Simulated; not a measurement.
# La2Fe2Se2O3: which magnetic order is lowest, part 2 of 2

Does La2Fe2Se2O3 prefer parallel or opposed moments?

Plane-wave spin-polarised DFT; first run at PBE with U = 4.5 eV on Fe d; each input names its own settings.

So far, largest site moment (μB): step 2 (start 1: ferro ++) 3.32; step 3 (order 2, typed as antiferro +−) 3.32.

### 4. Order 3, typed as antiferro q=(0,0,1/2) +−+−

Level of this step: PBE with U = 4.5 eV on Fe d; plane-wave spin-polarised DFT, collinear, default PAW files, self-consistent single point.

Wavevectors q are in fractions of the reciprocal vectors of the first cell as typed.

To compare like with like, the orbital state of the lowest run so far is carried over.

The cell is doubled to 18 atoms to hold this order.

File input.yaml:

```yaml
crystal:
  lattice:
    - [-2.0608245057, 2.0608395062, 9.4894935136]
    - [2.0608245057, -2.0608395062, 9.4894935136]
    - [4.1216490114, 4.1216790124, -18.9789870272]
  atoms:
    - { symbol: La, position: [0.3136675, 0.3136675, 0.0] }
    - { symbol: La, position: [0.3136675, 0.3136675, 0.5] }
    - { symbol: La, position: [0.6863325, 0.6863325, 0.0] }
    - { symbol: La, position: [0.6863325, 0.6863325, 0.5] }
    - { symbol: Fe, position: [0.0, 0.5, 0.25], spin: 4.0 }
    - { symbol: Fe, position: [0.0, 0.5, 0.75], spin: -4.0 }
    - { symbol: Fe, position: [0.5, 0.0, 0.25], spin: 4.0 }
    - { symbol: Fe, position: [0.5, 0.0, 0.75], spin: -4.0 }
    - { symbol: Se, position: [0.902149, 0.902149, 0.0] }
    - { symbol: Se, position: [0.902149, 0.902149, 0.5] }
    - { symbol: Se, position: [0.097851, 0.097851, 0.0] }
    - { symbol: Se, position: [0.097851, 0.097851, 0.5] }
    - { symbol: O, position: [0.5, 0.5, 0.0] }
    - { symbol: O, position: [0.5, 0.5, 0.5] }
    - { symbol: O, position: [0.250001, 0.750001, 0.25] }
    - { symbol: O, position: [0.250001, 0.750001, 0.75] }
    - { symbol: O, position: [0.749999, 0.249999, 0.25] }
    - { symbol: O, position: [0.749999, 0.249999, 0.75] }
magnetization:
  spin_polarized: true
kpoints:
  mp_grid: { grid: [10, 10, 5] }
hamiltonian:
  xc: pbe
  hubbard:
    occupation_matrices:
      a2_more:
        matrix:
          - [0.9922, 0.0, 0.0, -0.0021, 0.0]
          - [0.0, 0.9954, 0.0, 0.0, 0.0]
          - [0.0, 0.0, 0.998, 0.0, 0.0]
          - [-0.0021, 0.0, 0.0, 0.9852, 0.0]
          - [0.0, 0.0, 0.0, 0.0, 0.9939]
      a2_less:
        matrix:
          - [0.7836, 0.0, 0.0, -0.3507, 0.0]
          - [0.0, 0.0994, 0.0, 0.0, 0.0]
          - [0.0, 0.0, 0.0462, 0.0, 0.0]
          - [-0.3507, 0.0, 0.0, 0.3541, 0.0]
          - [0.0, 0.0, 0.0, 0.0, 0.0528]
      a3_more:
        matrix:
          - [0.9922, 0.0, 0.0, 0.0021, 0.0]
          - [0.0, 0.998, 0.0, 0.0, 0.0]
          - [0.0, 0.0, 0.9954, 0.0, 0.0]
          - [0.0021, 0.0, 0.0, 0.9852, 0.0]
          - [0.0, 0.0, 0.0, 0.0, 0.9939]
      a3_less:
        matrix:
          - [0.7836, 0.0, 0.0, 0.3507, 0.0]
          - [0.0, 0.0462, 0.0, 0.0, 0.0]
          - [0.0, 0.0, 0.0994, 0.0, 0.0]
          - [0.3507, 0.0, 0.0, 0.3541, 0.0]
          - [0.0, 0.0, 0.0, 0.0, 0.0528]
    sites:
      - { site: 4, l: d, u_eff: 4.5, starting_ns: [{ spin: up, occupation_matrix: a2_more }, { spin: down, occupation_matrix: a2_less }] }
      - { site: 5, l: d, u_eff: 4.5, starting_ns: [{ spin: up, occupation_matrix: a2_less }, { spin: down, occupation_matrix: a2_more }] }
      - { site: 6, l: d, u_eff: 4.5, starting_ns: [{ spin: up, occupation_matrix: a3_more }, { spin: down, occupation_matrix: a3_less }] }
      - { site: 7, l: d, u_eff: 4.5, starting_ns: [{ spin: up, occupation_matrix: a3_less }, { spin: down, occupation_matrix: a3_more }] }
scf:
  occupations: { method: fermi_dirac, width: 0.1 }
  lower_state_search: "off"
checkpoint:
  write: ground.run
  compress: false
  write_wavefunctions: false
  write_every: 100000
```

Launch:

```console
dft run input.yaml --threads 4 --pin off --max-ram 15360MiB --backend cpu --events-out ev --progress --plain --runs-dir out
```

Numbers of over 12 decimals in the logs are rounded to 6 here.

The program printed:

```text
[...]
Crystal: 18 atoms, lattice volume = 322.417 Å³
Basis set: ecut = 420 eV, 6333 PW (Γ), FFT grids on a1+a2+a3, a2, −a1+a2
Bands: 135, of which v1, the nominal top of the filled ones, is band 104 counted from 1 (103 counted from 0)
Symmetry: 4 space group operations
[...]
k-points: 141 of 500
[...]
Free energy (F): -68218.836026 eV
[...]
Internal energy: -68218.836011 eV  (E = F + TS)
E sigma→0 (E₀):  -68218.836018 eV
Entropy (-TS):   -0.000015 eV (-0.001 meV/atom)
Fermi energy:    11.552908 eV
[...]
--- Specified on-site occupations, and those of the state reported ---
  electrons in the specified blocks: 25.2032 specified, 25.2410 found
[...]
Occupation matrices written to <dir>
[key lines of the parts left out:]
SCF converged after 21 iterations
Magnetization: 0.0000 μB (104.0000 up, 104.0000 down)
```

Elapsed: 4.2 min, on 4 threads of Arm Neoverse V2, shared host; peak memory 8.5 GiB.

Site moment by atom:

```
atom  site moment (μB)
 La1              0.00
 La2              0.00
 La3              0.00
 La4              0.00
 Fe5              3.31
 Fe6             -3.31
 Fe7              3.31
 Fe8             -3.31
 Se9              0.00
Se10              0.00
Se11              0.00
Se12              0.00
 O13              0.00
 O14              0.00
 O15              0.00
 O16              0.00
 O17              0.00
 O18              0.00
```

The run ends antiferromagnetic, with moments up to 3.31 μB, 1.18 meV an atom above the first run in free energy.

### 5. Start 4: antiferro q=(0,1/2,0) +−+−

A self-consistent run from these starting moments shows which magnetic state they lead to.

The shells start from the occupation matrices of the lowest run so far, in the hope that the orders share one orbital state.

This order needs a doubled cell of 18 atoms.

This run holds the same structure in another cell (b 9.927 → 19.854 Å, c 19.854 → 9.927 Å).

input.yaml, the sections that differ from step 4:

```yaml
crystal:
  lattice:
    - [-2.0608245057, 2.0608395062, 9.4894935136]
    - [4.1216490114, -4.1216790124, 18.9789870272]
    - [2.0608245057, 2.0608395062, -9.4894935136]
  atoms:
    - { symbol: La, position: [0.3136675, 0.15683375, 0.0] }
    - { symbol: La, position: [0.3136675, 0.65683375, 0.0] }
    - { symbol: La, position: [0.6863325, 0.34316625, 0.0] }
    - { symbol: La, position: [0.6863325, 0.84316625, 0.0] }
    - { symbol: Fe, position: [0.0, 0.25, 0.5], spin: 4.0 }
    - { symbol: Fe, position: [0.0, 0.75, 0.5], spin: -4.0 }
    - { symbol: Fe, position: [0.5, 0.0, 0.5], spin: 4.0 }
    - { symbol: Fe, position: [0.5, 0.5, 0.5], spin: -4.0 }
    - { symbol: Se, position: [0.902149, 0.4510745, 0.0] }
    - { symbol: Se, position: [0.902149, 0.9510745, 0.0] }
    - { symbol: Se, position: [0.097851, 0.0489255, 0.0] }
    - { symbol: Se, position: [0.097851, 0.5489255, 0.0] }
    - { symbol: O, position: [0.5, 0.25, 0.0] }
    - { symbol: O, position: [0.5, 0.75, 0.0] }
    - { symbol: O, position: [0.250001, 0.3750005, 0.5] }
    - { symbol: O, position: [0.250001, 0.8750005, 0.5] }
    - { symbol: O, position: [0.749999, 0.1249995, 0.5] }
    - { symbol: O, position: [0.749999, 0.6249995, 0.5] }
kpoints:
  mp_grid: { grid: [10, 5, 10] }
# magnetization, hamiltonian, scf, checkpoint: as in step 4
```

The program printed:

```text
[...]
Crystal: 18 atoms, lattice volume = 322.417 Å³
Basis set: ecut = 420 eV, 6341 PW (Γ), FFT grids on a1+a3, a2+2a3, a3
Bands: 135, of which v1, the nominal top of the filled ones, is band 104 counted from 1 (103 counted from 0)
Symmetry: 2 space group operations
[...]
k-points: 141 of 500 (time reversal used)
[...]
Free energy (F): -68218.793950 eV
[...]
Internal energy: -68218.793929 eV  (E = F + TS)
E sigma→0 (E₀):  -68218.793940 eV
Entropy (-TS):   -0.000021 eV (-0.001 meV/atom)
Fermi energy:    11.509122 eV
[...]
--- Specified on-site occupations, and those of the state reported ---
  electrons in the specified blocks: 25.2032 specified, 25.2174 found
[...]
Occupation matrices written to <dir>
[key lines of the parts left out:]
SCF converged after 16 iterations
Magnetization: 0.0000 μB (104.0000 up, 104.0000 down)
```

The job ended after 5.4 min (4 threads; peak memory 8.2 GiB).

The run ends antiferromagnetic, with moments up to 3.33 μB, 3.52 meV an atom above the first run in free energy.

### 6. The states side by side

Lowest of the starts tried; no proof of the ground state; «order kept» is no where a typed moment turned over or fell under 0.15 μB. Ranking, by row:

```
               typed order        final state  order kept  energy over the lowest (meV an atom)  energy (meV a magnetic atom)  largest moment (μB)  net moment (μB a cell)  atoms
                  ferro ++  antiferromagnetic          no                                     0                             0                3.321                       0      9
              antiferro +-  antiferromagnetic         yes                                     0                             0                3.321                       0      9
antiferro q=(0,0,1/2) +-+-  antiferromagnetic         yes                                 1.183                         5.322                3.312                       0     18
antiferro q=(0,1/2,0) +-+-  antiferromagnetic         yes                                  3.52                         15.84                3.333                       0     18
```

### 7. Summary of results

```yaml
lowest_state_found: antiferromagnetic (typed ferro ++)
largest_site_moment_in_that_state: 3.32 μB
net_moment_a_cell_in_that_state: 0 μB
next_state: antiferromagnetic, 5.32 meV a magnetic atom higher
```

In words: Of the runs that finished, the antiferromagnetic state from the start «ferro ++» lies lowest, with moments up to 3.32 μB, 5.3 meV a magnetic atom below the next, another antiferromagnetic state. 1 of 4 starts lost or turned typed moments, so their energies belong to the state reached, not the one typed. The moments on Fe change by no more than 1 % between the orders, so they keep their size.

To bear in mind: Only the starts of this study were tried, which is no proof of the ground state: further patterns and wavevectors are not in the ranking. The cell is a computed entry of a database, at its computed volume; whether it is the phase that this substance takes at low temperature was not checked, so the results belong to this structure alone.

[Logs and program files are shortened in this print: banners, set-up blocks, solver, clock and traceback lines can be left out without a mark of their own.]

[Logs are printed without paths, hosts, clocks, repeated set-up lines and the standing remarks that a program may print on its own settings, such as how far it seeks lower states.]

[Hosts, paths, dates, database ids (printed as entryN), source tags and the programs' standing remarks are cut or masked in the printed files.]

[Where a cell is said to come from a database of computed structures, the database is the Materials Project.]
